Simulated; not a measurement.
**AcBr3: band edges against volume**

How does the volume move the gap of AcBr3?

Method: DFT PBEsol, scalar-relativistic, plane waves, PAW.

The database entry behind the starting cell is an old determination (1948), so it need not match the best structure at ambient conditions.

**1. The structure**

It takes space group P6_3/m (No. 176, hexagonal). Conventional cell: a = 8.070 Å, b = 8.070 Å, c = 4.690 Å, α = 90.00°, β = 90.00°, γ = 120.00°. Ac has 9 Br at 3.20 to 3.22 Å nearest. Nearest to Br lie 3 Ac at 3.20 to 3.22 Å. Farther neighbours and most contacts between anions are not listed.

**2. Run at the given cell**

The cell keeps its given size, so that the results do not carry the functional's error in volume. The ions relax in it.

The input, input.yaml:

```yaml
crystal:
  lattice:
    - [8.07, 0.0, 0.0]
    - [-4.035, 6.988825, 0.0]
    - [0.0, 0.0, 4.69]
  atoms:
    - { symbol: Ac, position: [0.333333, 0.666667, 0.25] }
    - { symbol: Ac, position: [0.666667, 0.333333, 0.75] }
    - { symbol: Br, position: [0.375, 0.292, 0.25] }
    - { symbol: Br, position: [0.083, 0.375, 0.75] }
    - { symbol: Br, position: [0.708, 0.083, 0.25] }
    - { symbol: Br, position: [0.625, 0.708, 0.75] }
    - { symbol: Br, position: [0.917, 0.625, 0.25] }
    - { symbol: Br, position: [0.292, 0.917, 0.75] }
kpoints:
  mp_grid: { grid: [3, 3, 6] }
hamiltonian:
  xc: pbesol
scf:
  occupations: { method: gaussian, width: 0.02 }
output:
  forces: true
  stress: true
  eigenvalues: true
  populations: true
relax:
  adjacent_minimum: "off"
  f_tol: 0.001
  max_steps: 60
```

Command:

```
$ dft run input.yaml --threads 4 --pin off --max-ram 9216MiB --backend cpu --events-out ev --progress --plain --runs-dir out
```

Numbers of over 12 decimals in the logs are rounded to 6 here.

The log of the run:

```text
Warning: the atoms were moved onto the symmetric positions of the space group found under crystal.symmetry.tolerance 1.0e-5 (fractional; no operation is sought that the atoms, as they stand in a round, miss by more than twice it, and no atom is moved by as much as it), and the run uses the moved positions. Before a round's move an operation carried an atom to 8.07e-6 Å from where it should land, the largest such dist [...]
Warning: output.stress: scf.convergence.dr2_threshold = 1e-9 eV (the default of a walk held to its f_tol) is looser than the 8e-10 eV advised for a printed stress (1e-10 eV for each atom of the cell: 8). What an SCF threshold leaves in a stress goes as its square root, and in the free energy as the threshold itself, and one threshold admits the most on a small cell: [figures from the program's tests cut] Every solve  [...]
Ac: projections on atomic orbitals take those of the free atom [Xe 4f14] 5d10 5f0 6s2 6p6 6d1 7s2, of charge +0.00 (hamiltonian.pseudopotentials.projection_atoms); the dataset's partial waves leave at most 8.6e-6 of an orbital's norm unspanned inside its sphere
Engine: dft, aarch64-unknown-linux-gnu
Pseudopotentials: kind: paw
Pseudopotential: Ac, paw, valence charge 21, recommended cutoff 590 eV (normal), Ac.paw
Pseudopotential: Br, paw, valence charge 7, recommended cutoff 420 eV (normal), Br.paw
Functional definition: PBEsol
  exchange = pbesol_x
  correlation = pbesol_c
Crystal: 8 atoms, lattice volume = 264.515 Å³
Basis set: ecut = 590 eV, 8635 PW (Γ), exchange–correlation on 144×144×90 points (8 copies of the dense FFT grid, shifted against one another)
Bands: 51, of which v1, the nominal top of the filled ones, is band 42 counted from 1 (41 counted from 0)
Symmetry: 12 space group operations
Space group: P63/m (ITA 176), of the structure as read, at distance tolerance 6.4e-5 Å
k-points: 12 of 54
Non-local potential: Ac, projectors of the file, l = 0: 3, l = 1: 3, l = 2: 3, l = 3: 3
Non-local potential: Br, projectors of the file, l = 0: 2, l = 1: 2, l = 2: 2
PAW form: soft (Blöchl's): semilocal exchange-correlation on the pseudo side does not see the compensation charge
PAW frozen core: Ac, regenerated for the run's functional, and the local potential with it (the file was generated under x = pbe(κ = 0.804, μ = 0.219515), c = pbe(β = 0.066725))
PAW frozen core: Br, regenerated for the run's functional, and the local potential with it (the file was generated under x = pbe(κ = 0.804, μ = 0.219515), c = pbe(β = 0.066725))
PAW one-centre angular grid: Ac, 590 points (default); XC on 64 Gauss nodes
PAW one-centre angular grid: Br, 110 points (default); XC on 64 Gauss nodes
Initial density: superposition of atomic densities (chi_scale 0.1, normalization cell, long waves kept (reshape's long-wave potential 0.07 eV rms))
Initial wavefunctions: pseudopotential atomic-orbital guess
Functional: x = pbesol(κ = 0.804, μ = 0.123457), c = pbesol(β = 0.046)
SCF iter   1: F=—  HF=-48160.373046 eV  |F-HF|=—  |Δ(HF+E_count)|=         —  Δρ=6.12e-2  dr2=3.38e1  ethr=3.10e-3  ⟨swp⟩=19.3  Hψ=4519  notcnv=0
preconditioner: auto → Resta (q_TF=auto, 2.254 Å⁻¹)  ε∞=4.6  [insulator: Δε(μ)=1.895 eV  Ē_g=9.265 eV  σ=0.020 eV  W_gap=1.00  n_scr=56 (ndim 8)  ℏωp=17.7 eV  f_vac=0.064  D(μ)=0.00/eV (n_scr^D=0)  ε∞_Penn≈4.6]
SCF iter   2: F=—  HF=-48152.922724 eV  |F-HF|=—  |Δ(HF+E_count)|=    7.45e0  Δρ=1.51e-2  dr2=1.70e0  ethr=3.10e-3  ⟨swp⟩=8.4  Hψ=2110  notcnv=0  defer=55
SCF iter   3: F=—  HF=-48152.430421 eV  |F-HF|=—  |Δ(HF+E_count)|=   4.92e-1  Δρ=7.26e-3  dr2=3.17e-1  ethr=2.02e-3  ⟨swp⟩=6.2  Hψ=1159  notcnv=0  defer=51
SCF iter   4: F=—  HF=-48152.337575 eV  |F-HF|=—  |Δ(HF+E_count)|=   9.28e-2  Δρ=1.61e-3  dr2=9.70e-3  ethr=3.77e-4  ⟨swp⟩=6.1  Hψ=1247  notcnv=0  defer=53
SCF iter   5: F=—  HF=-48152.343522 eV  |F-HF|=—  |Δ(HF+E_count)|=   5.95e-3  Δρ=4.35e-4  dr2=1.45e-3  ethr=1.15e-5  ⟨swp⟩=5.2  Hψ=1099  notcnv=0  defer=49
SCF iter   6: F=—  HF=-48152.345368 eV  |F-HF|=—  |Δ(HF+E_count)|=   1.85e-3  Δρ=1.33e-4  dr2=9.95e-5  ethr=1.73e-6  ⟨swp⟩=2.8  Hψ=922  notcnv=0  defer=48
SCF iter   7: F=—  HF=-48152.345482 eV  |F-HF|=—  |Δ(HF+E_count)|=   1.15e-4  Δρ=5.15e-5  dr2=1.46e-5  ethr=1.18e-7  ⟨swp⟩=2.4  Hψ=1009  notcnv=0  defer=47
SCF iter   8: F=—  HF=-48152.345497 eV  |F-HF|=—  |Δ(HF+E_count)|=   1.46e-5  Δρ=1.51e-5  dr2=1.71e-6  ethr=1.74e-8  ⟨swp⟩=3.4  Hψ=1040  notcnv=0  defer=47
SCF iter   9: F=-48152.345498 eV  HF=-48152.345498 eV  |F-HF|=2.17e-8  |Δ(HF+E_count)|=   1.20e-6  Δρ=2.95e-6  dr2=5.21e-8  ethr=1.19e-10  ⟨swp⟩=23.2  Hψ=5121  notcnv=0
SCF 1 converged in 9 iterations: F = -48152.345498 eV  dr2 = 5.21e-8
  greatest PAW one-centre occupation: 0.994 electrons in one spin orbital (limit 2), on the Ac atom at site 1 (counted from 0), in its partial waves of l = 2
relax step   1: F+E_penalty+E_count = -48152.34549827 eV  Δ(F+E_penalty+E_count) = +0.000e0 eV  max|allowed force component| = 3.205e-1 eV/Å  Δτ_max = 0.0000 Å  (9 SCF iters, dr2 threshold 1.00e-7 eV, accepted)
Initial density: handed on by an earlier stage of this run
Initial wavefunctions: those handed on with the density
iter 1 solved again at ethr=3.83e-5 eV; its pass at ethr=3.10e-3 eV (dr2=3.22e-2 eV) is discarded
SCF iter   1: F=—  HF=-48152.438213 eV  |F-HF|=—  |Δ(HF+E_count)|=         —  Δρ=2.65e-3  dr2=3.05e-2  ethr=3.83e-5  ⟨swp⟩=3.9  Hψ=2472  notcnv=0  defer=27
preconditioner: auto → Resta (q_TF=auto, 2.254 Å⁻¹)  ε∞=3.3  [insulator: Δε(μ)=4.012 eV  Ē_g=11.537 eV  σ=0.020 eV  W_gap=1.00  n_scr=56 (ndim 8)  ℏωp=17.7 eV  f_vac=0.101  D(μ)=0.00/eV (n_scr^D=0)  ε∞_Penn≈3.3]
SCF iter   2: F=—  HF=-48152.430387 eV  |F-HF|=—  |Δ(HF+E_count)|=   7.83e-3  Δρ=1.28e-3  dr2=6.65e-3  ethr=3.64e-5  ⟨swp⟩=2.2  Hψ=853  notcnv=0  defer=27
SCF iter   3: F=—  HF=-48152.428703 eV  |F-HF|=—  |Δ(HF+E_count)|=   1.68e-3  Δρ=2.56e-4  dr2=2.99e-4  ethr=7.91e-6  ⟨swp⟩=2.4  Hψ=909  notcnv=0  defer=27
SCF iter   4: F=—  HF=-48152.428591 eV  |F-HF|=—  |Δ(HF+E_count)|=   1.12e-4  Δρ=5.01e-5  dr2=1.87e-5  ethr=3.56e-7  ⟨swp⟩=2.8  Hψ=1010  notcnv=0  defer=27
SCF iter   5: F=-48152.428616 eV  HF=-48152.428612 eV  |F-HF|=3.45e-6  |Δ(HF+E_count)|=   2.09e-5  Δρ=1.70e-5  dr2=1.49e-6  ethr=7.64e-9  ⟨swp⟩=17.9  Hψ=3318  notcnv=0
SCF 2 converged in 5 iterations: F = -48152.428616 eV  dr2 = 1.49e-6
relax step   2: F+E_penalty+E_count = -48152.42861586 eV  Δ(F+E_penalty+E_count) = -8.312e-2 eV  max|allowed force component| = 4.517e-2 eV/Å  Δτ_max = 0.0971 Å  (5 SCF iters, dr2 threshold 6.42e-6 eV, accepted)
SCF iter   1: F=—  HF=-48152.430345 eV  |F-HF|=—  |Δ(HF+E_count)|=         —  Δρ=3.13e-4  dr2=3.89e-4  ethr=4.75e-6  ⟨swp⟩=4.1  Hψ=1491  notcnv=0  defer=29
preconditioner: auto → Resta (q_TF=auto, 2.254 Å⁻¹)  ε∞=3.3  [insulator: Δε(μ)=4.023 eV  Ē_g=11.540 eV  σ=0.020 eV  W_gap=1.00  n_scr=56 (ndim 8)  ℏωp=17.7 eV  f_vac=0.098  D(μ)=0.00/eV (n_scr^D=0)  ε∞_Penn≈3.3]
SCF iter   2: F=—  HF=-48152.430265 eV  |F-HF|=—  |Δ(HF+E_count)|=   8.04e-5  Δρ=1.54e-4  dr2=8.03e-5  ethr=4.63e-7  ⟨swp⟩=2.0  Hψ=894  notcnv=0  defer=29
SCF iter   3: F=—  HF=-48152.430091 eV  |F-HF|=—  |Δ(HF+E_count)|=   1.74e-4  Δρ=3.24e-5  dr2=3.61e-6  ethr=9.56e-8  ⟨swp⟩=2.0  Hψ=807  notcnv=0  defer=29
SCF iter   4: F=—  HF=-48152.430092 eV  |F-HF|=—  |Δ(HF+E_count)|=   1.03e-7  Δρ=5.77e-6  dr2=1.51e-7  ethr=4.30e-9  ⟨swp⟩=2.0  Hψ=900  notcnv=0  defer=29
SCF iter   5: F=-48152.430092 eV  HF=-48152.430092 eV  |F-HF|=2.09e-8  |Δ(HF+E_count)|=   7.70e-8  Δρ=1.73e-6  dr2=2.31e-8  ethr=1.52e-10  ⟨swp⟩=14.8  Hψ=3127  notcnv=0
SCF 3 converged in 5 iterations: F = -48152.430092 eV  dr2 = 2.31e-8
relax step   3: F+E_penalty+E_count = -48152.43009163 eV  Δ(F+E_penalty+E_count) = -1.476e-3 eV  max|allowed force component| = 1.150e-3 eV/Å  Δτ_max = 0.0111 Å  (5 SCF iters, dr2 threshold 1.27e-7 eV, accepted)
[...]
relax step   4: F+E_penalty+E_count = -48152.43009164 eV  Δ(F+E_penalty+E_count) = -6.585e-9 eV  max|allowed force component| = 1.147e-3 eV/Å  Δτ_max = 0.0000 Å  (3 SCF iters, accepted)
SCF iter   1: F=—  HF=-48152.430095 eV  |F-HF|=—  |Δ(HF+E_count)|=         —  Δρ=7.82e-6  dr2=1.44e-7  ethr=2.99e-9  ⟨swp⟩=2.8  Hψ=1234  notcnv=0
SCF iter   2: F=—  HF=-48152.430093 eV  |F-HF|=—  |Δ(HF+E_count)|=   2.21e-6  Δρ=4.49e-6  dr2=5.07e-8  ethr=1.72e-10  ⟨swp⟩=1.9  Hψ=842  notcnv=0
SCF iter   3: F=-48152.430093 eV  HF=-48152.430093 eV  |F-HF|=1.16e-10  |Δ(HF+E_count)|=   3.99e-9  Δρ=4.42e-7  dr2=5.13e-10  ethr=1.19e-12  ⟨swp⟩=8.8  Hψ=3345  notcnv=0
SCF 5 converged in 3 iterations: F = -48152.430093 eV  dr2 = 5.13e-10
relax step   5: F+E_penalty+E_count = -48152.43009265 eV  Δ(F+E_penalty+E_count) = -1.013e-6 eV  max|allowed force component| = 4.163e-5 eV/Å  Δτ_max = 0.0003 Å  (3 SCF iters, accepted)
SCF converged after 3 iterations
Free energy (F): -48152.430093 eV
Harris-Foulkes:  -48152.430093 eV  (|F-HF|=1.16e-10)
Internal energy: -48152.430093 eV  (E = F + TS)
E sigma→0 (E₀):  -48152.430093 eV
Fermi energy:    7.009444 eV
--- Per-component energies (eV) ---
  E_band       = -1540.920750
  E_kinetic    = 1596.386665
  E_local      = -10074.540579  (includes V_loc(G=0)·N_el)
  E_nonlocal   = 1691.478795
  E_hartree    = 3632.359665
  E_xc         = -2799.697490
  E_vxc        = -1074.458203  (∫ρ·V_xc dr)
  E_paw        = -36175.098553  (= ΣΔE_a)
  E_vpaw       = -944.508769  (= ΣTr[D̂ρ^β])
  E_aug_tail   = 0.001582  (compensation charges beyond the density's cutoff)
  E_ewald      = -6024.349417
  E_core_change = 1.029240  (= ΣΔE_core)
  E_smearing   = -0.000000  (= −TS)
  E_closure    = 0.000000  (closes the sum)
  Σ components = -48152.430093   (vs F -48152.430093, Δ=0.00e0)
--- Forces (eV/Å), atoms counted from 1 ---
  atom   1  Ac    -0.00000000     0.00000000     0.00000000
  atom   2  Ac     0.00000000    -0.00000000     0.00000000
  atom   3  Br     0.00002799    -0.00003192     0.00000000
  atom   4  Br     0.00004163     0.00000828     0.00000000
  atom   5  Br     0.00001365     0.00004020     0.00000000
  atom   6  Br    -0.00002799     0.00003192     0.00000000
  atom   7  Br    -0.00004163    -0.00000828     0.00000000
  atom   8  Br    -0.00001365    -0.00004020     0.00000000
  max |Σ_I F_I| component: 1.16e-18 eV/Å
--- Stress (GPa, compression-positive) ---
       -0.330177       0.000000       0.000000
       -0.000000      -0.330177       0.000000
        0.000000       0.000000      -0.585003
  P = ⅓ Tr σ = -0.4151 GPa (-4.151 kbar)
--- Band table (eV; the first three rows and the last of 12) ---
  k-point 0: bands = [... 38 lower, 4.4781, 4.9399, 4.9989, 4.9989, 9.0199, 9.6353, 9.6353, 9.7746, ... 5 higher]
  k-point 1: bands = [... 38 lower, 4.4384, 4.4879, 4.8380, 4.8380, 9.2208, 9.5997, 9.5997, 10.2247, ... 5 higher]
  k-point 2: bands = [... 38 lower, 4.3309, 4.3309, 4.6279, 4.6279, 9.6932, 9.8291, 9.8291, 10.3780, ... 5 higher]
  k-point 11: bands = [... 38 lower, 4.5777, 4.5777, 4.6954, 4.6954, 10.3637, 10.3637, 10.4210, 10.4210, ... 5 higher]
--- Relaxed structure (5 steps of the walk, 5 accepted, 0 SCFs on fresh bases) ---
  F+E_penalty+E_count = -48152.43009265 eV   max|allowed force component| = 4.163e-5 eV/Å
  atoms:
    - { symbol: Ac, position: [0.333333, 0.666667, 0.25] }
    - { symbol: Ac, position: [0.666667, 0.333333, 0.75] }
    - { symbol: Br, position: [0.386838, 0.301080, 0.25] }
    - { symbol: Br, position: [0.085758, 0.386838, 0.75] }
    - { symbol: Br, position: [0.698920, 0.085758, 0.25] }
    - { symbol: Br, position: [0.613162, 0.698920, 0.75] }
    - { symbol: Br, position: [0.914242, 0.613162, 0.25] }
    - { symbol: Br, position: [0.301080, 0.914242, 0.75] }
--- Löwdin populations: 8 sites ---
  site symbol       q [e]
     0     Ac     20.8879
     1     Ac     20.8879
     2     Br      7.0124
     3     Br      7.0124
     4     Br      7.0124
     5     Br      7.0124
     6     Br      7.0124
     7     Br      7.0124
  spilling = 0.001783 (of n_electrons = 84.000000)
```

Wall time 26 s (4 threads of Arm Neoverse V1, shared host); peak memory 1.3 GiB; 99 s of CPU time.

The steps of the relaxation:

| step | energy less that of the first step (eV) | largest force component (eV/Å) |
| --- | --- | --- |
| 1 | 0.0000 | 0.3205 |
| 2 | -0.0831 | 0.0452 |
| 3 | -0.0846 | 0.0011 |
| 4 | -0.0846 | 0.0011 |
| 5 | -0.0846 | 0.0000 |

The run keeps the 12 symmetry operations that it works with, so distortions that break them were not tested.

The atoms that moved most (Å):

| atom | dx | dy | dz | length |
| --- | --- | --- | --- | --- |
| Br5 | -0.084 | 0.019 | 0.000 | 0.087 |
| Br8 | 0.084 | -0.019 | 0.000 | 0.087 |
| Br7 | 0.026 | -0.083 | 0.000 | 0.087 |
| Br3 | 0.059 | 0.063 | 0.000 | 0.087 |
| Br6 | -0.059 | -0.063 | 0.000 | 0.087 |
| Br4 | -0.026 | 0.083 | 0.000 | 0.087 |

This step gave:

```yaml
free_energy: -48152.4301 eV
pressure: -0.4151 GPa
energy_per_atom: -6019.0538 eV
volume_per_atom: 33.06 Å³/atom
vbm_k: 0, 0, 0
cbm_k: 0, 0, 0
gap_on_the_ground_state_mesh: 4.021 eV
direct_gap_on_the_ground_state_mesh: 4.021 eV
```

The relaxation ends 11 meV an atom lower, with a largest force component of 4.2e-5 eV/Å.

**3. Effective masses**

The curvature is taken from levels at small steps around each extremum, in 13 directions and at two step lengths.

The input, input.yaml:

```yaml
crystal:
  lattice:
    - [8.0699999951, 0.0, 0.0]
    - [-4.0349999975, 6.9888250043, 0.0]
    - [0.0, 0.0, 4.69]
  atoms:
    - { symbol: Ac, position: [0.3333333333, 0.6666666667, 0.25] }
    - { symbol: Ac, position: [0.6666666667, 0.3333333333, 0.75] }
    - { symbol: Br, position: [0.3868378523, 0.301079686, 0.25] }
    - { symbol: Br, position: [0.0857581664, 0.3868378523, 0.75] }
    - { symbol: Br, position: [0.698920314, 0.0857581664, 0.25] }
    - { symbol: Br, position: [0.6131621477, 0.698920314, 0.75] }
    - { symbol: Br, position: [0.9142418336, 0.6131621477, 0.25] }
    - { symbol: Br, position: [0.301079686, 0.9142418336, 0.75] }
kpoints:
  mp_grid: { grid: [3, 3, 6] }
hamiltonian:
  xc: pbesol
scf:
  occupations: { method: gaussian, width: 0.01 }
  n_extra_bands: 14
output:
  eigenvalues: true
  eigenstates:
    kpoints:
      - [0.0, 0.0, 0.0]
      - [0.010275043, -0.005137522, 0.0]
      - [0.0, 0.008898448, 0.0]
      - [0.0, 0.0, 0.005971493]
      - [0.007265553, 0.002659377, 0.0]
      - [0.007265553, -0.00992493, 0.0]
      - [0.007265553, -0.003632776, 0.004222484]
      - [0.007265553, -0.003632776, -0.004222484]
      [... 151 more points cut here ...]
checkpoint:
  read: start.run
  write: ck
  compress: false
  write_wavefunctions: false
  write_every: 100000
```

The log of the run:

```text
Warning: checkpoint.read: basis.xc_grid differs: saved 2, current 1 (points along each axis for each point of the dense box; where the key is left out runs that use forces, runs that use the stress, dielectric runs by a finite field, finite-displacement phonons, runs of phonons.displacement_patterns under a GGA or a meta-GGA, phonons by method: dfpt, dielectric runs by the response, runs on support functions, runs on [...]
[...]
Crystal: 8 atoms, lattice volume = 264.515 Å³
Basis set: ecut = 590 eV, 8635 PW (Γ)
Bands: 56, of which v1, the nominal top of the filled ones, is band 42 counted from 1 (41 counted from 0)
Symmetry: 12 space group operations
[...]
k-points: 12 of 54
[...]
SCF iter   1: F=—  HF=-48152.430235 eV  |F-HF|=—  |Δ(HF+E_count)|=         —  Δρ=1.37e-6  dr2=3.13e-9  ethr=2.90e-7  ⟨swp⟩=8.4  Hψ=6828  notcnv=0  defer=9
eigensolver tolerance schedule: the retry pair's looser diagonalisation over-reported the residual by 78032.89 of it (diagonalisation noise at an unbounded share of the residual, at the tolerance the schedule requests for it); recorded, not acted on — ethr = c·dr2/N_el stays at c = 1.0e-1
[...]
SCF iter   2: F=—  HF=-48152.430090 eV  |F-HF|=—  |Δ(HF+E_count)|=   1.45e-4  Δρ=7.67e-7  dr2=1.33e-9  ethr=3.72e-12  ⟨swp⟩=16.8  Hψ=4402  notcnv=0
SCF iter   3: F=-48152.430090 eV  HF=-48152.430090 eV  |F-HF|=2.76e-10  |Δ(HF+E_count)|=  2.18e-10  Δρ=5.15e-7  dr2=5.52e-10  ethr=1.59e-12  ⟨swp⟩=1.0  Hψ=1401  notcnv=0
SCF 1 converged in 3 iterations: F = -48152.430090 eV  dr2 = 5.52e-10
[...]
NSCF: frozen V_eff on 159 k-points
SCF converged after 3 iterations
Free energy (F): -48152.430090 eV
[...]
Internal energy: -48152.430090 eV  (E = F + TS)
E sigma→0 (E₀):  -48152.430090 eV
Fermi energy:    7.009419 eV
[...]
--- Band table (eV; the first three rows and the last of 12) ---
  k-point 0: bands = [... 38 lower, 4.4781, 4.9399, 4.9989, 4.9989, 9.0199, 9.6353, 9.6353, 9.7746, ... 10 higher]
  k-point 1: bands = [... 38 lower, 4.4384, 4.4879, 4.8380, 4.8380, 9.2208, 9.5998, 9.5998, 10.2247, ... 10 higher]
  k-point 2: bands = [... 38 lower, 4.3309, 4.3309, 4.6279, 4.6279, 9.6932, 9.8291, 9.8291, 10.3780, ... 10 higher]
  k-point 11: bands = [... 38 lower, 4.5777, 4.5777, 4.6954, 4.6954, 10.3637, 10.3637, 10.4210, 10.4210, ... 10 higher]
```

The job ended after 66 s (4 threads; peak memory 2.6 GiB; 4.4 min of CPU time).

Numbers from this step:

- gap: 4.021 eV
- least direct gap at the extrema: 4.021 eV

Principal masses from central differences at 0.008 and 0.03 1/Å; none where several bands meet, where no mass tensor could be fitted or where the gap at the point is too small for a parabola. Band extrema:

| band | point | k1 | k2 | k3 | valleys in the zone | degeneracy | E - E_VBM (eV) | direct gap there (eV) | m1 (m_e) | m2 (m_e) | m3 (m_e) | DOS mass of one valley (m_e) | conductivity mass (m_e) | non-parabolicity (1/eV) |
| --- | --- | --- | --- | --- | --- | --- | --- | --- | --- | --- | --- | --- | --- | --- |
| conduction | Γ | 0 | 0 | 0 | 1 | 1 | 4.021 | 4.021 | 0.741 | 0.741 | 0.842 | 0.773 | 0.772 | - |
| valence | Γ | 0 | 0 | 0 | 1 | 2 | 0 | 4.021 | - | - | - | - | - | - |
| valence | M | 0 | -0.5 | 0 | 3 | 1 | -0.0032 | 4.355 | 1.11 | 1.25 | 3.24 | 1.65 | 1.49 | - |

Cartesian directions of the cell. Directional masses, by row:

| band | point | branch from the edge | offset from the edge (eV) | m along 100 (m_e) | m along 010 (m_e) | m along 001 (m_e) | m along 110 (m_e) | m along 101 (m_e) | m along 011 (m_e) | m along 111 (m_e) |
| --- | --- | --- | --- | --- | --- | --- | --- | --- | --- | --- |
| conduction | Γ | 1 | 0 | 0.741 | 0.741 | 0.842 | 0.741 | 0.788 | 0.788 | 0.772 |
| valence | Γ | 1 | 0 | 5.67 | 5.7 | 1.06 | 5.67 | 1.78 | 1.78 | 2.31 |
| valence | Γ | 2 | 0 | 0.404 | 0.404 | 1.06 | 0.404 | 0.588 | 0.588 | 0.511 |
| valence | Γ | 3 | 0.059 | 1.11 | 1.11 | 0.343 | 1.11 | 0.522 | 0.522 | 0.582 |
| valence | M | 1 | 0 | 1.13 | 3.11 | 1.25 | 1.44 | 1.18 | 1.78 | 1.37 |

Band alignment, in eV, zero at the valence-band maximum:

|  | energy (eV) |
| --- | --- |
| conduction Γ | 4.02 |
| valence Γ | 0.00 |
| valence Γ | 0.00 |
| valence Γ | -0.06 |
| valence M | 0.00 |

The refined gap is 4.021 eV, within a few meV of the value on the ground-state mesh. Spin–orbit coupling is left out, and with these heavy atoms it can move the edges and change the masses.

(Continued in part 2 of 4.)

[Launcher and loader lines and one remark on files are left out of these logs.]

[Logs are printed without paths, hosts, clocks, repeated set-up lines and the standing remarks that a program may print on its own settings, such as how far it seeks lower states.]

[Hosts, paths, dates, database ids (printed as entryN), source tags and the programs' standing remarks are cut or masked in the printed files.]
